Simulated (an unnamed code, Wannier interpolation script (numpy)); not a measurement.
# Strain and the Hall conductivities of BiSb, part 2 of 2

How sensitive is the Hall response of BiSb to the lattice?

unnamed code; PBE, plane waves, spinors with spin–orbit coupling; Wannier interpolation.

So far, spin Hall conductivity: step 4 (interpolation on dense meshes) 1108.

**7. Interpolation on dense meshes**

Level of this step: Wannier interpolation of PBE plane-wave DFT on spinors with spin-orbit coupling, PAW potentials; rigid bands, intrinsic parts (Wannier interpolation script (numpy)).

The script again builds its own model from the overlaps and sums it.

File berry.in:

```
seed = w
model = projections
fermi_energy = 8.71296
temperature = 300
threads = 4
electrons = 10
meshes = 28 28 28  56 56 56  84 84 84
reduce_mesh = true
outer_window = -3.75 16.29
frozen_window = -3.75 9.87
subspace_iterations = 15
spread_steps = 150
start = atomic
broadening = 0.1
plane = -0.5 -0.5 -0.0  1 0 0  0 1 0
plane_points = 61
node_window = 0.2
node_mesh = 14
bands_file = bands.tsv
path = 0 0 0  -0.5 -0.5 -0.5  -0.5 -0.23636882 -0.76363118  -0.23636882 0.23636882 -0.5  -4e-10 -4e-10 -0.5  0 0 0
check_window = 1.16
```

Command:

```
$ python berry.py berry.in
```

Numbers of over 12 decimals in the logs are rounded to 6 here.

Log:

```text
Wannier interpolation of Berry-phase quantities

 bands 50, functions 16, k-points 64 (4 4 4), neighbours 8
 states in the outer window: 18 to 26; frozen: 10 to 14
 subspace: Omega_I = 27.2990 A^2 after 15 iterations; least singular value of the projections 5.11e-01; spread descent 73 steps; share on the trial orbitals 0.9986
 total spread 33.8101 A^2
   n      centre (A)                     spread (A^2)
   1    0.0000    0.0592    9.9216     1.8489
   2    0.0000    0.0592    9.9216     1.8489
   3    0.0000    0.5469    8.8252     1.8327
   4    0.0000    0.5469    8.8252     1.8327
   5    0.0000    0.0612    9.2018     2.6563
   6    0.0000    0.0612    9.2018     2.6563
[...]
sums are averaged over 12 operations of the point group (6 with time reversal)
 Fermi level of the model for 10 electrons at 300 K: 8.7027 eV (-10 meV from the typed one)

 bands on the path within 1.16 eV of the Fermi level: miss against the run's own, r.m.s. 17.2 meV, largest 104 meV (614 levels)
 model ready after 4 s

 anomalous Hall conductivity at the Fermi level (S/cm)
   mesh            T = 0: yz          zx          xy    |  T: yz          zx          xy       seconds   points summed
   28   28   28          0.0         0.0         0.0  |         0.0         0.0         0.0       3.4     21952
   56   56   56          0.0         0.0         0.0  |         0.0         0.0         0.0       2.8     18432
   84   84   84          0.0         0.0         0.0  |         0.0         0.0         0.0       8.1     57024
 mesh 28 28 28: spin Hall z:xy x:yz y:zx    1092.3     692.4     634.8; orbital    -257.4       5.9     -65.9; Nernst   0.000   0.000   0.000
 mesh 56 56 56: spin Hall z:xy x:yz y:zx    1094.3     666.2     551.9; orbital    -252.6      -3.1     -98.6; Nernst   0.000   0.000   0.000
 mesh 84 84 84: spin Hall z:xy x:yz y:zx    1096.0     679.5     567.5; orbital    -251.9     -16.5     -90.4; Nernst   0.000   0.000   0.000
 largest part removed by the averaging on the shifted mesh 28 28 28 (noise of model and mesh): ahc 73, shc 42, ohc 27

 at the Fermi level, T = 300 K: states below 10.000, density of states 0.189 /eV a cell
[...]
plasma energies xx yy zz (eV):    1.194    1.194    1.102
[...]
spin Hall conductivity ((hbar/e) S/cm); rows current, columns field
   x       -71.5        0.0        0.0
             0.0       71.5      679.5
             0.0     -567.5        0.0
   y         0.0       71.5     -679.5
            71.5        0.0        0.0
           567.5        0.0        0.0
   z         0.0     1096.0        0.0
         -1096.0        0.0        0.0
             0.0        0.0        0.0
 orbital (atom-centred) Hall conductivity ((hbar/e) S/cm); rows current, columns field
   x       -31.0        0.0        0.0
             0.0       31.0      -16.5
             0.0       90.4        0.0
   y         0.0       31.0       16.5
            31.0        0.0        0.0
           -90.4        0.0        0.0
   z         0.0     -251.9        0.0
           251.9        0.0        0.0
             0.0        0.0        0.0
 Berry curvature dipole D_ab:   0.0000  -0.2072   0.0000   0.2072   0.0000   0.0000   0.0000   0.0000   0.0000

[...]
curvature map on 61 x 61 points: largest |Omega| x y z (A^2)       32.2       38.3       14.7

 touching points of neighbouring bands within 0.2 eV: 11 found (1 s; the search isn't exhaustive)
    k (fractional)              lower band  E-EF (eV)  Chern number
  -0.0605  -0.0605  -0.4171       11       0.078 line or unresolved
   0.2995   0.2995   0.3649        9      -0.186 line or unresolved
  -0.0577  -0.4130  -0.0577       11       0.080 line or unresolved
  -0.4129  -0.0576  -0.0576       11       0.080 line or unresolved
  -0.2022  -0.2022  -0.4141        9      -0.124 line or unresolved
   0.0827   0.0827   0.4258       11       0.137 line or unresolved
   0.4133   0.0579   0.0579       11       0.080 line or unresolved
   0.0581   0.4134   0.0581       11       0.080 line or unresolved
   0.4924   0.0230   0.0228       11       0.007 line or unresolved
   0.0229   0.4924   0.0228       11       0.007 line or unresolved
   0.0123   0.0123   0.4941       11      -0.017 line or unresolved

 done after 20 s
```

It took 21 s on 4 threads of Intel Xeon Platinum 8488C (Sapphire Rapids), shared host; peak memory 0.16 GiB; 69 s of CPU time.

The model follows the run's bands within 1.16 eV of the Fermi energy to 17 meV r.m.s. and 104 meV at worst, inside the 50 and 400 meV that were set as limits.

On the meshes from coarse to fine the spin Hall component z:xy at 300 K reads 1092, 1094 and 1096 (hbar/e) S/cm. The last step changes it by under 1 %, so at the Fermi energy the sum has settled for this model.

**8. Self-consistent run, the unnamed code**

The cell is changed (axial strain -0.040, counted from the unstrained cell), and the chain is run anew.

The cell differs from the one that the last finished run ended in (a 4.781 → 4.631 Å, b 4.781 → 4.631 Å, c 4.781 → 4.631 Å, α 56.1 → 58.8°, β 56.1 → 58.8°, γ 56.1 → 58.8°).

File input.yaml:

```yaml
crystal:
  lattice:
    - [2.27220347, 1.31185729, 3.81614359]
    - [-2.27220347, 1.31185729, 3.81614359]
    - [0.0, -2.62371457, 3.81614359]
  atoms:
    - { symbol: Sb, position: [0.76803116, 0.76803116, 0.76803116] }
    - { symbol: Bi, position: [0.23196749, 0.23196749, 0.23196749] }
kpoints:
  mp_grid: { grid: [6, 6, 6] }
  band_path:
    path:
      - [0.0, 0.0, 0.0]
      - [-0.5, -0.5, -0.5]
      - [-0.2454496658, -0.7545503342, -0.5]
      - [0.2454496657, -0.4999999997, -0.2454496657]
      - [-4.0e-10, -0.5000000002, -1.0e-10]
      - [0.0, 0.0, 0.0]
    npoints: 15
scf:
  occupations: { method: fermi_dirac, width: 0.05 }
  n_extra_bands: 8
  max_iter: 120
hamiltonian:
  xc: pbe
magnetization:
  noncollinear: true
  spin_orbit: true
output:
  write_bands: true
  eigenvalues: true
checkpoint:
  write: ck
```

Command:

```
$ dft run input.yaml --threads 4 --pin off --max-ram 9216MiB --backend cpu --events-out ev --progress --plain --runs-dir out
```

Log:

```text
[...]
Crystal: 2 atoms, lattice volume = 68.251 Å³
Basis set: ecut = 420 eV, 1327 PW (Γ)
Bands: 38, of which v1, the nominal top of the filled ones, is band 30 counted from 1 (29 counted from 0)
Symmetry: 6 space group operations + 6 with time reversal
[...]
k-points: 32 of 216 (time reversal used)
Projection manifold: j_resolved (fully-relativistic pseudo-atomic orbitals)
[...]
k-point 0: bands = [... 26 lower, 8.1188, 8.1188, 8.2397, 8.2397, 10.6183, 10.6183, 12.1626, 12.1626, ... 4 higher]
  k-point 1: bands = [... 26 lower, 8.0696, 8.0789, 8.3052, 8.3658, 10.2643, 10.2731, 11.4418, 11.7165, ... 4 higher]
  k-point 2: bands = [... 26 lower, 7.9324, 7.9691, 8.5383, 8.5989, 9.5031, 9.5721, 10.3771, 10.6373, ... 4 higher]
  k-point 31: bands = [... 26 lower, 8.1198, 8.1198, 8.5580, 8.5580, 9.2249, 9.2249, 10.0371, 10.0371, ... 4 higher]
[key lines of the parts left out:]
SCF converged after 8 iterations
Magnetization: |M| = 0.0000 μB,  M = (+0.0000, +0.0000, +0.0000) μB
Free energy (F): -18925.291509 eV
Fermi energy:    9.064300 eV
```

Run time: 7.8 s. Hardware: 4 threads; peak memory 0.78 GiB; 29 s of CPU time.

This step gave:

* Fermi energy: 9.064 eV
* gap, the smaller of mesh and path: 0.101 eV

The run, held to time reversal, converged; its Fermi energy lies at 9.06 eV on this program's zero.

**9. Wannier functions**

The Wannier step is made anew for this run.

Trial orbitals: Sb 5s, Sb 5p, Bi 6s and Bi 6p (16 spinor functions). The windows are counted from the Fermi energy of the run before: outer to 10.9 eV above it, frozen to 0.8 eV.

input.yaml, the sections that differ from step 8:

```yaml
kpoints:
  mp_grid: { grid: [6, 6, 6] }
checkpoint:
  read: ck
output:
  wannier:
    kmesh: [4, 4, 4]
    projections:
      - { species: Sb, l: s, shell: 5 }
      - { species: Sb, l: p, shell: 5 }
      - { species: Bi, l: s, shell: 6 }
      - { species: Bi, l: p, shell: 6 }
    seedname: w
    disentanglement: { window: [-3.51, 19.99], frozen_window: [-3.51, 9.89] }
# crystal, scf, hamiltonian, magnetization: as in step 8
```

Log:

```text
[...]
Crystal: 2 atoms, lattice volume = 68.251 Å³
Basis set: ecut = 420 eV, 1327 PW (Γ)
Bands: 38, of which v1, the nominal top of the filled ones, is band 30 counted from 1 (29 counted from 0)
Symmetry: 6 space group operations + 6 with time reversal
[...]
k-points: 32 of 216 (time reversal used)
Projection manifold: j_resolved (fully-relativistic pseudo-atomic orbitals)
[...]
k-point 0: bands = [... 26 lower, 8.1188, 8.1188, 8.2398, 8.2398, 10.6183, 10.6183, 12.1626, 12.1626, ... 4 higher]
  k-point 1: bands = [... 26 lower, 8.0696, 8.0789, 8.3052, 8.3658, 10.2643, 10.2731, 11.4418, 11.7165, ... 4 higher]
  k-point 2: bands = [... 26 lower, 7.9325, 7.9691, 8.5384, 8.5989, 9.5031, 9.5722, 10.3771, 10.6373, ... 4 higher]
  k-point 31: bands = [... 26 lower, 8.1199, 8.1199, 8.5580, 8.5580, 9.2250, 9.2250, 10.0371, 10.0371, ... 4 higher]
[key lines of the parts left out:]
SCF converged after 3 iterations
Magnetization: |M| = 0.0000 μB,  M = (+0.0000, +0.0000, +0.0000) μB
Free energy (F): -18925.291509 eV
Fermi energy:    9.064318 eV
```

It took 18 s on 4 threads; peak memory 0.82 GiB.

The run warns that some states missed the solver's threshold; the test on the path below shows whether that reached the model.

The run wrote the overlaps, projections and energies for the next step.

**10. Interpolation on dense meshes**

The script again builds its own model from the overlaps and sums it.

File berry.in:

```
seed = w
model = projections
fermi_energy = 9.06430
temperature = 300
threads = 4
electrons = 10
meshes = 28 28 28  56 56 56  84 84 84
reduce_mesh = true
outer_window = -3.51 16.69
frozen_window = -3.51 10.14
subspace_iterations = 15
spread_steps = 150
start = atomic
broadening = 0.1
plane = -0.0 -0.5 -0.5  0 1 0  0 0 1
plane_points = 61
node_window = 0.2
node_mesh = 14
bands_file = bands.tsv
path = 0 0 0  -0.5 -0.5 -0.5  -0.24544967 -0.75455033 -0.5  0.24544967 -0.5 -0.24544967  -4e-10 -0.5 -1e-10  0 0 0
check_window = 1.08
```

Command:

```
$ python berry.py berry.in
```

Log:

```text
Wannier interpolation of Berry-phase quantities

 bands 50, functions 16, k-points 64 (4 4 4), neighbours 8
 states in the outer window: 16 to 26; frozen: 10 to 14
 subspace: Omega_I = 27.2482 A^2 after 15 iterations; least singular value of the projections 5.00e-01; spread descent 68 steps; share on the trial orbitals 0.9989
 total spread 33.7521 A^2
   n      centre (A)                     spread (A^2)
   1    0.0000    0.0596    9.4642     1.8407
   2    0.0000    0.0596    9.4642     1.8407
   3    0.0000    0.5447    8.3719     1.8257
   4    0.0000    0.5447    8.3719     1.8257
   5    0.0000    0.0572    8.7476     2.6466
   6    0.0000    0.0572    8.7476     2.6466
[...]
sums are averaged over 12 operations of the point group (6 with time reversal)
 Fermi level of the model for 10 electrons at 300 K: 9.0418 eV (-22 meV from the typed one)

 bands on the path within 1.08 eV of the Fermi level: miss against the run's own, r.m.s. 17.2 meV, largest 85 meV (621 levels)
 model ready after 4 s

 anomalous Hall conductivity at the Fermi level (S/cm)
   mesh            T = 0: yz          zx          xy    |  T: yz          zx          xy       seconds   points summed
   28   28   28          0.0         0.0         0.0  |         0.0         0.0         0.0       3.3     21952
   56   56   56          0.0         0.0         0.0  |         0.0         0.0         0.0       2.7     18432
   84   84   84          0.0         0.0         0.0  |         0.0         0.0         0.0       7.7     57024
 mesh 28 28 28: spin Hall z:xy x:yz y:zx    1095.6     756.0     764.6; orbital    -358.4      17.5    -155.7; Nernst   0.000   0.000   0.000
 mesh 56 56 56: spin Hall z:xy x:yz y:zx    1096.3     746.9     744.3; orbital    -358.5       1.6    -162.3; Nernst   0.000   0.000   0.000
 mesh 84 84 84: spin Hall z:xy x:yz y:zx    1099.3     763.6     761.2; orbital    -358.6       0.3    -156.5; Nernst   0.000   0.000   0.000
 largest part removed by the averaging on the shifted mesh 28 28 28 (noise of model and mesh): ahc 61, shc 19, ohc 20

 at the Fermi level, T = 300 K: states below 10.000, density of states 0.105 /eV a cell
[...]
plasma energies xx yy zz (eV):    0.913    0.913    0.847
[...]
spin Hall conductivity ((hbar/e) S/cm); rows current, columns field
   x       -58.3        0.0        0.0
             0.0       58.3      763.6
             0.0     -761.2        0.0
   y         0.0       58.3     -763.6
            58.3        0.0        0.0
           761.2        0.0        0.0
   z         0.0     1099.3        0.0
         -1099.3        0.0        0.0
             0.0        0.0        0.0
 orbital (atom-centred) Hall conductivity ((hbar/e) S/cm); rows current, columns field
   x       -62.7        0.0        0.0
             0.0       62.7        0.3
             0.0      156.5        0.0
   y         0.0       62.7       -0.3
            62.7        0.0        0.0
          -156.5        0.0        0.0
   z         0.0     -358.6        0.0
           358.6        0.0        0.0
             0.0        0.0        0.0
 Berry curvature dipole D_ab:   0.0000  -0.1061   0.0000   0.1061   0.0000   0.0000   0.0000   0.0000   0.0000

[...]
curvature map on 61 x 61 points: largest |Omega| x y z (A^2)       60.4       59.5       27.9

 touching points of neighbouring bands within 0.2 eV: 4 found (0 s; the search isn't exhaustive)
    k (fractional)              lower band  E-EF (eV)  Chern number
  -0.4880  -0.4880  -0.4883       11       0.185 line or unresolved
   0.0091   0.0091   0.4902       11       0.062 line or unresolved
   0.0267   0.4801   0.0267       11       0.094 line or unresolved
   0.4801   0.0266   0.0265       11       0.093 line or unresolved

 done after 18 s
```

Run time: 19 s. Hardware: 4 threads; peak memory 0.16 GiB.

Counting electrons on the dense mesh moves the Fermi energy by -22 meV from the typed one; the mesh and smearing of the self-consistent run and the miss of the model all enter. All sums of the script use the moved value.

The model follows the run's bands within 1.08 eV of the Fermi energy to 17 meV r.m.s. and 85 meV at worst, inside the 50 and 400 meV that were set as limits.

On the meshes from coarse to fine the spin Hall component z:xy at 300 K reads 1096, 1096 and 1099 (hbar/e) S/cm. The last step changes it by under 1 %, so at the Fermi energy the sum has settled for this model.

**11. Trends**

```csv
run,spin Hall conductivity ((hbar/e) S/cm),"miss along the path near the Fermi energy, r.m.s. (eV)",core-minutes
unstrained,1108,0.0206,3.1
volume strain +0.030,1096,0.0172,2.9
axial strain -0.040,1099,0.0172,3.0
```

The runs together, line z:xy. Spin Hall conductivity, z:xy against shift of the Fermi energy, zero at the neutral filling; values in (hbar/e) S/cm:

```csv
shift of the Fermi energy (eV),unstrained,volume strain +0.030,axial strain -0.040
-1.50,408,398,619
-1.35,435,418,663
-1.20,616,551,708
-1.05,906,827,790
-0.95,999,1000,832
-0.80,1015,1057,840
-0.65,869,930,921
-0.50,772,818,764
-0.35,732,804,688
-0.20,796,842,1136
-0.05,1179,1180,1172
0.00,1108,1096,1099
0.05,1040,1031,1049
0.20,1001,991,871
0.35,809,789,665
0.50,618,607,509
0.65,543,519,299
0.80,379,336,192
0.95,193,160,356
1.05,184,175,290
1.20,245,243,150
1.35,165,170,55.2
1.50,107,120,-83.3
```

The three components z:xy, x:yz and y:zx, in (ħ/e) S/cm:

```csv
run,z:xy,x:yz,y:zx
unstrained,1108,688,559
volume strain +0.030,1096,680,568
axial strain -0.040,1099,764,761
```

**12. What came out**

```
spin Hall conductivity z:xy, unstrained           : 1108 (hbar/e) S/cm
spin Hall conductivity z:xy, volume strain +0.030 : 1096 (hbar/e) S/cm
spin Hall conductivity z:xy, axial strain -0.040  : 1099 (hbar/e) S/cm
```

The component that moves most, y:zx, spans 559 to 761 (ħ/e) S/cm over the 3 runs whose values stand, and z:xy spans 1096 to 1108. Atoms moved with the cell and were not relaxed. Axial strain changes the main axis by the stated share at fixed volume. Only the intrinsic part is computed; wherever there are carriers, scattering adds side-jump and skew parts of either sign. The cell comes from a database of computed structures and need not be a phase that has been made.

[Logs and program files are shortened in this print: banners, set-up blocks, solver, clock and traceback lines can be left out without a mark of their own.]

[Logs are printed without paths, hosts, clocks, repeated set-up lines and the standing remarks that a program may print on its own settings, such as how far it seeks lower states.]

[Hosts, paths, dates, database ids (printed as entryN), source tags and the programs' standing remarks are cut or masked in the printed files.]

[Where a cell is said to come from a database of computed structures, the database is the Materials Project.]

[Lattice constants of own cells that a recipe calls measured were typed without a cited source.]
